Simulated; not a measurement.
# MnO (Manganosite, Fm-3m): phonons up a ladder of methods, part 3 of 3

Which level is worth its cost for the vibrations of MnO (Manganosite, Fm-3m)?

DFT PBEsol+U, scalar-relativistic, plane waves, PAW (the session's first sound run).

So far, highest optical mode at the zone centre (no LO-TO term) (cm⁻¹): step 10 (phonons at this level, U eff Mn: 3.9 eV, level PBEsol+U, PAW (run 2)) 475; step 12 (phonons at this level, level PBEsol, PAW) 431; step 15 (phonons at this level, U eff Mn: 3.9 eV, level LDA+U, PAW (run 2)) 489.

### Step 16. Relaxation at the next level, level PBE+U, PAW, U eff Mn: 3.9 eV

PBE is the common GGA; it tends to give cells a little large. The cell is relaxed at this level first, starting from the base cell; the level goes from PBEsol+U, PAW to PBE+U, PAW.

This step: DFT PBE+U, scalar-relativistic, plane waves, PAW.

Contents of input.yaml:

```yaml
crystal:
  lattice:
    - [2.2394078322, 0.0, -2.2394078322]
    - [2.2394078322, -2.2394078322, 0.0]
    - [-2.1749729704, -2.1749729704, -4.4143808027]
  atoms:
    - { symbol: Mn, position: [0.0, 0.5, 0.5], spin: -4.64 }
    - { symbol: Mn, position: [0.0, 0.0, 0.0], spin: 4.64 }
    - { symbol: O, position: [0.5, 0.25, 0.75] }
    - { symbol: O, position: [0.5, 0.75, 0.25] }
kpoints:
  mp_grid: { grid: [12, 12, 12] }
hamiltonian:
  xc: pbe
  hubbard: { sites: [{ species: Mn, l: d, u_eff: 3.9 }] }
scf:
  occupations: { method: gaussian, width: 0.02 }
output:
  forces: true
  stress: true
  eigenvalues: true
  populations: true
magnetization:
  spin_polarized: true
relax:
  adjacent_minimum: "off"
  f_tol: 0.001
  max_steps: 60
  cell: { stress_tol: 0.01 }
```

Run with:

```
$ dft run input.yaml --threads 4 --pin off --max-ram 16384MiB --backend cpu --events-out ev --progress --plain --runs-dir out
```

Numbers of over 12 decimals in the logs are rounded to 6 here.

The program printed:

```text
[...]
Crystal: 4 atoms, lattice volume = 43.953 Å³
Basis set: ecut = 420 eV, 845 PW (Γ), exchange–correlation on 48×48×72 points (8 copies of the dense FFT grid, shifted against one another)
Bands: 31, of which v1, the nominal top of the filled ones, is band 21 counted from 1 (20 counted from 0)
Symmetry: 12 space group operations
[...]
- { symbol: Mn, position: [1.1102230246251565e-16, 0.0, 0.0] }
    - { symbol: O, position: [0.500000, 0.250000, 0.75] }
    - { symbol: O, position: [0.500000, 0.75, 0.25] }
--- Löwdin populations: 4 sites ---
  site symbol       q [e]    m [muB]
     0     Mn     13.7556    -4.7107
     1     Mn     13.7556     4.7107
     2      O      7.1174    -0.0000
     3      O      7.1174    -0.0000
  spilling = 0.006047 (of n_electrons = 42.000000)
[key lines of the parts left out:]
SCF converged after 6 iterations
Magnetization: 0.0000 μB (21.0000 up, 21.0000 down)
Free energy (F): -8931.263638 eV
Fermi energy:    11.841120 eV
P = ⅓ Tr σ = 0.0048 GPa (0.048 kbar)
```

The job ended after 44 s (4 threads of Arm Neoverse V1, shared host; peak memory 0.8 GiB; 2.8 min of CPU time).

Step by step:

```
step  energy less that of the first step (eV)  largest force component (eV/Å)  pressure (GPa)  volume (Å³)
   1                                   0.0000                          0.0000            6.45        43.95
   2                                  -0.0279                          0.0000            1.54        45.30
   3                                  -0.0285                          0.0000            0.08        45.74
   4                                  -0.0284                          0.0000            0.00        45.76
   5                                  -0.0284                          0.0000            0.00        45.76
  6*                                  -0.0368                          0.0000            0.28        45.76
   7                                  -0.0366                          0.0000            0.01        45.85
   8                                  -0.0365                          0.0000            0.00        45.85
  9*                                  -0.0369                          0.0000            0.00        45.85
```

Relaxation steps marked * repeat the geometry before them on a plane-wave basis chosen anew for their cell, so energy and pressure can jump there.

Forces are held to the 12 operations that the run works with; a distortion that breaks them can't arise in this run.

```
conventional cell, symmetrised  before  after  change
                         a (Å)   3.167  3.209  +1.3 %
                         b (Å)   3.167  3.209  +1.3 %
                         c (Å)   7.590  7.711  +1.6 %
              volume (Å³/atom)   10.99  11.46  +4.3 %
```

The relaxed structure:

```xyz
4
Lattice="2.2693 0.0000 -2.2693 2.2693 -2.2693 0.0000 -2.2115 -2.2115 -4.4808" Properties=species:S:1:pos:R:3 pbc="T T T"
Mn    0.0289   -2.2404   -2.2404
Mn    0.0000    0.0000    0.0000
O     0.0433   -2.2260   -4.4952
O     2.2837   -2.2548   -2.2548
```

The volume is 11.46 Å³/atom, +4.3 % against the base level.

### Step 17. Phonons at this level, U eff Mn: 3.9 eV, level PBE+U, PAW

Phonons at this level's own cell.

input.yaml, the sections that differ from step 16:

```yaml
crystal:
  lattice:
    - [2.2692771074, 0.0, -2.2692771074]
    - [2.2692771074, -2.2692771074, 0.0]
    - [-2.2115116639, -2.2115116639, -4.4807887713]
  atoms:
    - { symbol: Mn, position: [0.0, 0.5, 0.5], spin: -4.7 }
    - { symbol: Mn, position: [0.0, 0.0, 0.0], spin: 4.7 }
    - { symbol: O, position: [0.5, 0.25, 0.75] }
    - { symbol: O, position: [0.5, 0.75, 0.25] }
scf:
  occupations: { method: gaussian, width: 0.02 }
  convergence: { dr2_threshold: 1.0e-10 }
output:
  eigenvalues: true
  populations: true
phonons:
  method: dfpt
  dielectric: true
  rigid_motions: translations
  raman: true
# kpoints, hamiltonian, magnetization: as in step 16
# relax: removed
```

The program printed:

```text
Error: dielectric.raman / phonons.raman: true with hamiltonian.hubbard — the second order of the response to a field, which gives the Raman tensors, holds no Hubbard term; remove raman, or drop the hubbard correction
```

The job ended after 0.03 s (4 threads; peak memory 0.031 GiB).

The input was rejected at the start.

The program's message: “Error: dielectric.raman / phonons.raman: true with hamiltonian.hubbard — the second order of the response to a field, which gives the Raman tensors, holds no Hubbard term; remove raman, or drop the hu …”

### Step 18. Phonons at this level, U eff Mn: 3.9 eV, level PBE+U, PAW (run 2)

Phonons at this level's own cell.

Changes to input.yaml since step 17:

```diff
@@ -27,2 +27 @@
   rigid_motions: translations
-  raman: true
```

The program printed:

```text
[...]
Crystal: 4 atoms, lattice volume = 45.851 Å³
Basis set: ecut = 420 eV, 911 PW (Γ), exchange–correlation on 80×80×80 points (8 copies of the dense FFT grid, shifted against one another)
Bands: 31, of which v1, the nominal top of the filled ones, is band 21 counted from 1 (20 counted from 0)
Symmetry: 12 space group operations
[...]
k-points: 189 of 1728
[...]
ω (cm⁻¹)  modes    IR ((D/Å)²/amu)
[...]
241.79      1            20.9358
        285.08      1             0.0000
        463.81      1             0.0000
        500.00      1            21.6582
--- Löwdin populations: 4 sites ---
  site symbol       q [e]    m [muB]
     0     Mn     13.7556    -4.7107
     1     Mn     13.7556     4.7107
     2      O      7.1174    -0.0000
     3      O      7.1174    -0.0000
  spilling = 0.006047 (of n_electrons = 42.000000)
[key lines of the parts left out:]
SCF converged after 2 iterations
Magnetization: 0.0000 μB (21.0000 up, 21.0000 down)
Free energy (F): -8931.263638 eV
Fermi energy:    11.841120 eV
```

The job ended after 14 min (4 threads; peak memory 6.3 GiB).

Without the LO-TO term. Patterns of degenerate modes are one choice out of their space. Modes at Γ, with each element's share of the kinetic energy:

```
mode  frequency (cm⁻¹)  Mn %  O %
   1               0.0    77   23
   2               0.0    77   23
   3               0.0    77   23
   4             126.5   100    0
   5             126.5   100    0
   6             217.3    23   77
   7             217.3    23   77
   8             226.4     0  100
   9             226.4     0  100
  10             252.9    23   77
  11             285.1   100    0
  12             463.8     0  100
```

The highest optical mode at the zone centre (no LO-TO term) is 463.8 cm⁻¹, -11.4 cm⁻¹ against the base run, at a volume +4.3 % from the base. Acoustic zeros apart, the lowest mode solved is real, 126 cm⁻¹.

### Step 19. Side by side

Times are for 4 threads of Arm Neoverse V1, shared host. The runs compared:

```
no.          level  highest optical mode at the zone centre (no LO-TO term) (cm⁻¹)  volume per atom (Å³)  lowest optical zone-centre mode (cm⁻¹)     time  memory (GiB)
  1  PBEsol+U, PAW                                                           475.2                 10.99                                   133.5   12 min           5.9
  2    PBEsol, PAW                                                           431.0                 10.38                                   20.08  6.1 min           4.6
  3     LDA+U, PAW                                                           488.6                 10.55                                   136.7   11 min           5.4
  4     PBE+U, PAW                                                           463.8                 11.46                                   126.5   14 min           6.3
```

### Step 20. Outcome

```json
{
  "highest optical mode at the zone centre (no LO-TO term), PBEsol+U, PAW": "475 cm⁻¹",
  "highest optical mode at the zone centre (no LO-TO term), PBEsol, PAW": "431 cm⁻¹",
  "highest optical mode at the zone centre (no LO-TO term), LDA+U, PAW": "489 cm⁻¹",
  "highest optical mode at the zone centre (no LO-TO term), PBE+U, PAW": "464 cm⁻¹"
}
```

In words: Across the rungs the highest optical mode at the zone centre (no LO-TO term) spans 431 cm⁻¹ (PBEsol, PAW) to 489 cm⁻¹ (LDA+U, PAW), a spread of 12.1 % of the base value, while the cell spans 10.38 (PBEsol, PAW) to 11.46 Å³/atom (PBE+U, PAW). The phonon runs cost from 24 min (PBEsol, PAW) to 56 min (PBE+U, PAW) of CPU time. The lowest optical mode at Γ spans 20 cm⁻¹ (PBEsol, PAW) to 137 cm⁻¹ (LDA+U, PAW). The magnetic order is imposed (antiferromagnetic, q = (0.5, 0.5, 0.5), in the reciprocal basis of the primitive cell) and the runs use its cell of 4 atoms, a multiple of the chemical cell, so that Γ here also holds zone-boundary modes of the chemical cell; it can lower the symmetry of the database entry. The magnetic state is the one that the run reached from its starting moments; a lower one was not ruled out. These are harmonic frequencies at zero temperature: anharmonic shifts, linewidths and thermal expansion are left out.

[Logs are printed without paths, hosts, clocks, repeated set-up lines and the standing remarks that a program may print on its own settings, such as how far it seeks lower states.]

[Hosts, paths, dates, database ids (printed as entryN), source tags and the programs' standing remarks are cut or masked in the printed files.]
